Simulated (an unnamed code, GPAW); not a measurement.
# Polarisability and absorbance of two-dimensional GeSe2 (model structure), part 2 of 2

Wanted: the polarisability per area and the absorbance of a GeSe2 (model structure) sheet. The cell was made here by substitution or stacking, whether or not such a phase is known. The cell is first relaxed with the unnamed code.

GPAW 26.7.0; DFT, RPBE, plane-wave PAW (GPAW data sets), scalar-relativistic, RPA, optical limit.

So far: Set-up; Relaxation.

**3. Ground state**

First the ground state: is it a metal or has it a gap?

This step: DFT, RPBE, plane-wave PAW (GPAW data sets), scalar-relativistic, ground state (GPAW 26.7.0).

The cell differs from the one that the last finished run ended in (c 29.880 → 18.810 Å).

Contents of gs.py:

```python
from ase import Atoms
from ase.dft.bandgap import bandgap
from gpaw import GPAW, PW, FermiDirac

atoms = Atoms(['Se', 'Se', 'Ge'],
              cell=[[3.766318010100, 0.000000000000, 0.000000000000],
                    [0.000000000000, 3.766318010100, 0.000000000000],
                    [0.000000000000, 0.000000000000, 18.809971540000]],
              scaled_positions=[[1.000000000000, 1.000000000000, 0.581540236700],
                                [0.500000000000, 0.500000000000, 0.418459763300],
                                [1.000000000000, 0.500000000000, 0.500000000000]],
              pbc=[True, True, False])
atoms.calc = GPAW(mode=PW(400), xc='RPBE', kpts={'size': (6, 6, 1), 'gamma': True},
                  occupations=FermiDirac(0.05), maxiter=150, txt='gs.txt')
print('energy (eV)', atoms.get_potential_energy())
print('Fermi level (eV)', atoms.calc.get_fermi_level())
print('valence electrons', atoms.calc.get_number_of_electrons())
print('gap (eV)', bandgap(atoms.calc, output=None)[0])
print('direct gap (eV)', bandgap(atoms.calc, direct=True, output=None)[0])
atoms.calc.write('gs.gpw')
```

Run with:

```bash
OMP_NUM_THREADS=1 python gs.py
```

Numbers of over 12 decimals in the logs are rounded to 6 here.

Log:

```text
__  _  _
 | _ |_)|_||  |
 |__||  | ||/\| - 26.7.0

Versions:
  Python: 3.12.14
  ASE:    3.29.0
  Numpy:  2.5.5
  Scipy:  1.18.1
  Libxc:  7.0.0

Input parameters:
  mode=PW(ecut=400.0),
  kpts=MonkhorstPack(size=(6, 6, 1), gamma=True),
  maxiter=150,
  occupations=Occupations(name='fermi-dirac', width=0.05, fixmagmom=False),
  xc=XC(name='RPBE')

Diagonalizing LCAO Hamiltonian
Converting LCAO to pw mode
   .--------.
  /|        |
 * |        |
 | |        |
 | |        |
 | |        |
 | |        |
 | |        |
 | |        |
 | |        |
 | |        |
 | |        |
 See        |
 | |        |
 | |  Se    |
 | |        |
 | |        |
 | |        |
 | |        |
 | |        |
 | |        |
 | |        |
 | |        |
 | .--------.
 |/        /
 *--------*

Atoms  # Å, Bohr magnetons
|   | symbol |        x |        y |         z |    initial magnetic moments |
| 0 |     Se | 3.766318 | 3.766318 | 10.938755 | ( 0.0000,  0.0000,  0.0000) |
| 1 |     Se | 1.883159 | 1.883159 |  7.871216 | ( 0.0000,  0.0000,  0.0000) |
| 2 |     Ge | 3.766318 | 1.883159 |  9.404986 | ( 0.0000,  0.0000,  0.0000) |

Unit cell  # Å
| periodic |        x |        y |         z |   lengths |    angles |
|      yes | 3.766318 | 0.000000 |  0.000000 |  3.766318 | 90.000000 |
|      yes | 0.000000 | 3.766318 |  0.000000 |  3.766318 | 90.000000 |
|       no | 0.000000 | 0.000000 | 18.809972 | 18.809972 | 90.000000 |

Number of symmetries: 4
Symmetry operations  # r_c * U_cc + t_c -> r_c
|   | kind |            matrix            |
| 0 |  E   |  1, 0, 0,  0, 1, 0,  0, 0, 1 |
| 1 |  σ   |  1, 0, 0,  0,-1, 0,  0, 0, 1 |
| 2 |  σ   | -1, 0, 0,  0, 1, 0,  0, 0, 1 |
| 3 |  C2  | -1, 0, 0,  0,-1, 0,  0, 0, 1 |

BZ-sampling:
  Number of BZ points: 36
  Number of IBZ points: 16

  Monkhorst-Pack size: [6, 6, 1]
  Monkhorst-Pack shift: [0.083333, 0.083333, 0.0]

K-points  # in reciprocal-cell coordinates
|     |                                coordinates |     weight |
|   0 | (  0.00000000,   0.00000000,   0.00000000) | 0.02777778 |
|   1 | (  0.00000000,   0.16666667,   0.00000000) | 0.05555556 |
|   2 | (  0.00000000,   0.33333333,   0.00000000) | 0.05555556 |
|   3 | (  0.00000000,   0.50000000,   0.00000000) | 0.02777778 |
|   4 | (  0.16666667,   0.00000000,   0.00000000) | 0.05555556 |
|   5 | (  0.16666667,   0.16666667,   0.00000000) | 0.11111111 |
|   6 | (  0.16666667,   0.33333333,   0.00000000) | 0.11111111 |
|   7 | (  0.16666667,   0.50000000,   0.00000000) | 0.05555556 |
|   8 | (  0.33333333,   0.00000000,   0.00000000) | 0.05555556 |
|   9 | (  0.33333333,   0.16666667,   0.00000000) | 0.11111111 |
| ... |                                            |            |
|  15 | (  0.50000000,   0.50000000,   0.00000000) | 0.02777778 |

Plane wave coefficients: 4880
Cutoff: 400.0 eV

Spin-components: 1 (collinear spins)
Bands:           12
Projectors:      15
Spin-degeneracy: 2
Datatype:        complex128

Parallelization:
  kpt:    1
  domain: 1
  band:   1

Density:
  Valence electrons: 16.0
  Components: 1
  Grid points: [18 18 90]
  Charge: 0.0  # |e|

Potential:
  Grid points: [18 18 90]

species:
  Se:
    name:    Selenium
    id:
    Z:       34.0
    valence: 6
    core:    28
    charge:  0.0  # [|e|]
    compensation charges:
      type: gauss
      rc: 0.27  # [Å]
      lmax: 2
    cutoffs:
      filter: 1.77  # [Å]
      core: 2.67  # [Å]
    projectors
    | kind |    occ | energy [eV] | rcut [Å] |
    |   4s |  2.000 |     -17.221 |    0.847 |
    |   4p |  4.000 |      -6.481 |    1.005 |
    |    s |        |       9.991 |    0.847 |
    |    p |        |      20.730 |    1.005 |
    |    d |        |       0.000 |    0.847 |

    Using partial waves for Se as LCAO basis

  Ge:
    name:    Germanium
    id:
    Z:       32.0
    valence: 4
    core:    28
    charge:  0.0  # [|e|]
    compensation charges:
      type: gauss
      rc: 0.32  # [Å]
      lmax: 2
    cutoffs:
      filter: 1.77  # [Å]
      core: 3.42  # [Å]
    projectors
    | kind |    occ | energy [eV] | rcut [Å] |
    |   4s |  2.000 |     -11.662 |    1.005 |
    |   4p |  2.000 |      -3.859 |    1.005 |
    |    s |        |      15.549 |    1.005 |
    |    p |        |      23.352 |    1.005 |
    |    d |        |       0.000 |    1.005 |

    Using partial waves for Ge as LCAO basis

Reference energy: -189323.495848  # eV

eigensolver:
  PPCG
  Converge bands: occupied
  niter=2

density mixing:
  MSR1-Mixer
  Pratt-step length: 0.05
  Maximum mixing coefficient: 0.75
  Old densities: 10
  SVD Regularization: 0.005
  Good broyden scale: 1.0
  Trust region scale: 1.0
  Backstep threshold: 4.0
  History deletion threshold: 6.0
  Fourier metric: weight=20.0, sigma=0.015

occupation numbers:
  Fermi-Dirac:
    width: 0.0500  # eV

poisson solver:
  ecut: 3200.0  # eV

xc functional:
  name: RPBE with 2 nearest neighbor stencil

convergence criteria:
- Maximum [total energy] change in last 3 cyles: 0.0005 eV / valence electron
- Maximum integral of absolute [dens]ity change: 0.0001 electrons / valence electron
- Maximum integral of absolute [eigenst]ate change: 4e-08 eV^2 / valence electron
maximum number of iterations: 150

SCF iterations
|iter     |      energy | eigst |  dens |
|iter:   1||  -11.556217 | -0.40 |       |
|iter:   2||  -11.507786 | -2.03 | -0.96 |
|iter:   3||  -11.311321 | -1.93 | -0.99 |
|iter:   4||  -11.301198 | -2.46 | -1.50 |
|iter:   5||  -11.298619 | -3.29 | -1.99 |
|iter:   6||  -11.299121c| -4.07 | -2.27 |
|iter:   7||  -11.299207c| -4.82 | -2.92 |
|iter:   8||  -11.299211c| -5.69 | -3.68 |
|iter:   9||  -11.299212c| -6.34 | -4.19c|
|iter:  10||  -11.299212c| -7.07 | -4.73c|
|iter:  11||  -11.299212c| -7.55c| -5.25c|

Converged in 11 steps
Energy contributions relative to reference atoms: (reference = -189323.495848)

Energy contributions:
  Kinetic:          17.751728
  Coulomb:         -17.370473
  Zero:             -0.153020
  External:          0.000000
  Xc:              -11.527346
  Entropy:          -0.000202
  Spinorbit:         0.000000
  ----------------------------
  Free energy:     -11.299313
  Extrapolated:    -11.299212

dipole moment: (-26.067672, -13.847004, 0.000719)  # |e|*Ang

Fermi level: -1.850
Eigenvalues  # (at kpt = [0.000, 0.000, 0.000])
| band index |      eig [eV] | occ [0-2] |
|          0 |       -16.363 |     2.000 |
|          1 |       -14.930 |     2.000 |
|          2 |        -8.801 |     2.000 |
|          3 |        -5.080 |     2.000 |
|          4 |        -5.080 |     2.000 |
|          5 |        -4.246 |     2.000 |
|          6 |        -2.546 |     2.000 |
|          7 |        -2.546 |     2.000 |
|          8 |        -1.586 |     0.010 |
|          9 |        -0.645 |     0.000 |
|         10 |         2.760 |     0.000 |
|         11 |         2.760 |     0.000 |

Gap: 0.573 eV
Transition (v -> c):
  (s=0, k=12, n=7, [0.50, 0.00, 0.00]) -> (s=0, k=0, n=8, [0.00, 0.00, 0.00])
Direct/indirect transitions are different
Direct gap: 0.819 eV
Transition at: (s=0, k=12, n=7, [0.50, 0.00, 0.00])
vacuum-level: 2.811  # V

--- standard output ---
energy (eV) -11.299212
Fermi level (eV) -1.850366
valence electrons 16.0
gap (eV) 0.573071
direct gap (eV) 0.818677
```

Read-outs, printed or worked out from the files:

| Item | Value |
| --- | --- |
| energy | -11.30 eV |
| Fermi energy | -1.850 eV |
| gap on the k-mesh | 0.5731 eV |
| direct gap on the mesh | 0.8187 eV |
| electrons | 16 |

There is a gap, 0.57 eV on this mesh (points off the mesh can give less), so no carriers' term is needed.

**4. Bands for the response**

The response needs many more empty bands than the density does.

This step: DFT, RPBE, plane-wave PAW (GPAW data sets), scalar-relativistic, bands at fixed density (GPAW 26.7.0).

Contents of nscf.py:

```python
from ase.dft.bandgap import bandgap
from gpaw import GPAW, FermiDirac

calc = GPAW('gs.gpw').fixed_density(kpts={'size': (18, 18, 1), 'gamma': True}, nbands=56, convergence={'bands': 50},
                                    occupations=FermiDirac(0.001), txt='nscf.txt')
print('gap (eV)', bandgap(calc, output=None)[0])
print('direct gap (eV)', bandgap(calc, direct=True, output=None)[0])
print('top band over the Fermi level (eV)', min(calc.get_eigenvalues(kpt=k)[49] for k in range(len(calc.get_ibz_k_points()))) - calc.get_fermi_level())
calc.write('full.gpw', mode='all')
```

Run with:

```bash
OMP_NUM_THREADS=1 python nscf.py
```

Log:

```text
Diagonalizing LCAO Hamiltonian
Converting LCAO to pw mode
convergence criteria:
- Maximum integral of absolute [eigenst]ate change: 4e-08 eV^2 / valence electron
maximum number of iterations: 150

SCF iterations
|iter     |      energy | eigst |  dens |
|iter:   1||             | +3.67 |       |
|iter:   2||             | +2.32 |       |
|iter:   3||             | +1.26 |       |
|iter:   4||             | +0.05 |       |
|iter:   5||             | -1.05 |       |
|iter:   6||             | -1.93 |       |
|iter:   7||             | -2.78 |       |
|iter:   8||             | -3.56 |       |
|iter:   9||             | -4.32 |       |
|iter:  10||             | -5.05 |       |
|iter:  11||             | -5.76 |       |
|iter:  12||             | -6.41 |       |
|iter:  13||             | -6.94 |       |
|iter:  14||             | -7.44c|       |
SCF steps: 14
  __  _  _
 | _ |_)|_||  |
 |__||  | ||/\| - 26.7.0

Versions:
  Python: 3.12.14
  ASE:    3.29.0
  Numpy:  2.5.5
  Scipy:  1.18.1
  Libxc:  7.0.0

Input parameters:
  mode=PW(ecut=400.0),
  convergence={'bands': 50},
  gpts=array([18, 18, 90]),
  kpts=MonkhorstPack(size=(18, 18, 1), gamma=True),
  maxiter=150,
  nbands=56,
  occupations=Occupations(name='fermi-dirac', width=0.001, fixmagmom=False),
  parallel={},
  xc=XC(name='RPBE')

--- standard output ---
gap (eV) 0.573071
direct gap (eV) 0.818677
top band over the Fermi level (eV) 17.157334
```

**5. Dielectric function, RPA**

Local fields let the induced charge screen the field inside the cell, which as a rule lowers ε, most along directions where the density is uneven.

This step: DFT, RPBE, plane-wave PAW (GPAW data sets), scalar-relativistic, RPA, optical limit (GPAW 26.7.0).

Contents of df.py:

```python
from gpaw.response.df import DielectricFunction

df = DielectricFunction('full.gpw', frequencies={'type': 'nonlinear', 'domega0': 0.03, 'omega2': 8},
                        ecut=30,
                        eta=0.1,
                        nbands=50,
                        truncation='2D',
                        txt='df.txt')
for direction in ['x', 'z']:
    df.get_polarizability(xc='RPA', direction=direction, filename=f'df_{direction}.csv')
```

Run with:

```bash
OMP_NUM_THREADS=1 python df.py
```

Log:

```text
Using integrator: PointIntegrator
NonLinearFrequencyDescriptor(from 0.000 to 33.419 eV, 409 points)
Nonperiodic BCs:  [False False  True]
Using integrator: PointIntegrator
NonLinearFrequencyDescriptor(from 0.000 to 33.419 eV, 409 points)
Nonperiodic BCs:  [False False  True]

Calculating chi0 body with:
    Ground state adapter containing:
    Number of spins: 1
    Number of kpoints: 324
    Number of irreducible kpoints: 100
    Number of completely occupied states: 8
    Number of partially occupied states: 8

    Linear response parametrization:
    q_c: [0.0, 0.0, 0.0]
    Number of frequency points: 409
    Planewave cutoff: 30.0
    Number of bands: 50
    Number of planewaves: 105
    Broadening (eta): 0.1

Integrating chi0 body.

Symmetries of q_c:
    Direct symmetries (Uq -> q): 4
    Indirect symmetries (TUq -> q): 4
In total 8 allowed symmetries.

100 groups of equivalent kpoints. 69.135802% reduction.

Integral kind: spectral function

Calculating chi0 optical extensions with:
    Ground state adapter containing:
    Number of spins: 1
    Number of kpoints: 324
    Number of irreducible kpoints: 100
    Number of completely occupied states: 8
    Number of partially occupied states: 8

    Linear response parametrization:
    Number of frequency points: 409
    Planewave cutoff: 30.0
    Number of bands: 50
    Number of planewaves: 105
    Broadening (eta): 0.1
Integrating chi0 head and wings.

Symmetries of q_c:
    Direct symmetries (Uq -> q): 4
    Indirect symmetries (TUq -> q): 4
In total 8 allowed symmetries.

100 groups of equivalent kpoints. 69.135802% reduction.

Integral kind: spectral function wings
```

This step gave:

- static polarisability along x: 2.899 Å
- strongest absorbance peak: 4.684 eV
- peak absorbance: 15.01 %

The absorbance of the free sheet, E ∥ x has structure finer than the step of the table below, so its rows give means over 0.5 eV, whole bins alone (the curve runs from 0 to 15.0 eV). Peaks (eV: height): 3.64: 13.6, 4.70: 15.0, 5.61: 8.43, 6.33: 9.30, 8.27: 10.1, 10.95: 6.93.

Values under the direct gap are tails of Lorentzian lines. Absorbance of the free sheet, E ∥ x against photon energy; means over each step:

```tsv
photon energy (eV)	absorbance of the free sheet, E ∥ x (%)
0.5	0.0251
1.0	0.505
1.5	0.468
2.0	0.304
2.5	0.724
3.0	1.91
3.5	9.83
4.0	10.0
4.5	11.3
5.0	8.56
5.5	7.27
6.0	5.76
6.5	7.83
7.0	8.37
7.5	9.29
8.0	9.60
8.5	8.28
9.0	7.68
9.5	7.05
10.0	6.20
10.5	5.28
11.0	6.26
11.5	4.97
12.0	4.68
12.5	4.85
13.0	3.80
13.5	3.22
14.0	3.34
14.5	3.39
```

The Im polarisability per area has structure finer than the step of the table below, so its rows give means over 0.5 eV, whole bins alone (the curve runs from 0 to 15.0 eV). Peaks (eV: height): E ∥ x 1.14: 1.20, 3.64: 6.83, 4.65: 5.94, 6.33: 2.55; E ∥ z 13.86: 0.481, 14.68: 0.470.

Values under the direct gap are tails of Lorentzian lines. The Im polarisability per area by photon energy; means over each step:

```tsv
photon energy (eV)	E ∥ x (Å)	E ∥ z (Å)
0.5	0.0681	2.5e-4
1.0	0.749	5.9e-4
1.5	0.515	0.00125
2.0	0.238	0.00229
2.5	0.451	0.00490
3.0	1.01	0.0138
3.5	4.92	0.0162
4.0	4.41	0.0189
4.5	4.48	0.0192
5.0	3.01	0.0326
5.5	2.24	0.0429
6.0	1.60	0.0410
6.5	2.06	0.0636
7.0	2.05	0.0778
7.5	2.15	0.0728
8.0	2.09	0.0711
8.5	1.68	0.0929
9.0	1.45	0.119
9.5	1.26	0.144
10.0	1.04	0.151
10.5	0.834	0.148
11.0	0.956	0.166
11.5	0.716	0.173
12.0	0.643	0.204
12.5	0.641	0.278
13.0	0.479	0.277
13.5	0.388	0.344
14.0	0.388	0.454
14.5	0.380	0.432
```

Re polarisability per area against photon energy:

```tsv
photon energy (eV)	E ∥ x (Å)	E ∥ z (Å)
0.0	2.90	0.376
0.5	3.01	0.377
1.0	3.39	0.379
1.5	2.33	0.382
2.0	2.99	0.387
2.5	3.66	0.395
3.0	4.69	0.399
3.5	5.80	0.401
4.0	1.35	0.408
4.5	2.08	0.416
5.0	-1.56	0.439
5.5	0.0870	0.428
6.0	0.130	0.431
6.5	-0.182	0.465
7.0	0.171	0.451
7.5	-0.320	0.451
8.0	-0.484	0.476
8.5	-1.03	0.498
9.0	-0.722	0.499
9.5	-0.812	0.514
10.0	-0.905	0.479
10.5	-0.682	0.528
11.0	-0.745	0.541
11.5	-0.732	0.545
12.0	-0.647	0.606
12.5	-0.658	0.615
13.0	-0.697	0.614
13.5	-0.563	0.679
14.0	-0.500	0.598
14.5	-0.462	0.637
```

**6. Results**

| Item | Value |
| --- | --- |
| static polarisability along x | 2.90 Å |
| strongest absorbance peak | 4.68 eV |
| peak absorbance | 15.0 % |

What this shows: At this level (RPBE, RPA) the GeSe2 sheet has a static in-plane polarisability of 2.90 Å and absorbs 0.4 % of green light at normal incidence. In the base run the highest peak of the absorbance is 15.0 % of normally incident light, at 4.68 eV (E ∥ x, up to 15 eV). On the mesh the gap is 0.57 eV and the least direct gap 0.82 eV, so on this mesh the band edges lie at different points. Excitons and phonon-assisted transitions are missing; RPBE gaps are as a rule too small, which pulls the onset down and the polarisability up. The sum runs over mesh points, so small or evenly spaced maxima can still be ripples of the mesh. GPAW gives the polarisability directly, with the Coulomb interaction cut off across the sheet. Besides steps told in other documents, this task had 1 step that the program refused or didn't finish; those not told in a step above aren't shown.

[Machine, clock and banner lines and Python warnings are left out of the logs.]

[Logs are printed without paths, hosts, clocks, repeated set-up lines and the standing remarks that a program may print on its own settings, such as how far it seeks lower states.]

[Hosts, paths, dates, database ids (printed as entryN), source tags and the programs' standing remarks are cut or masked in the printed files.]
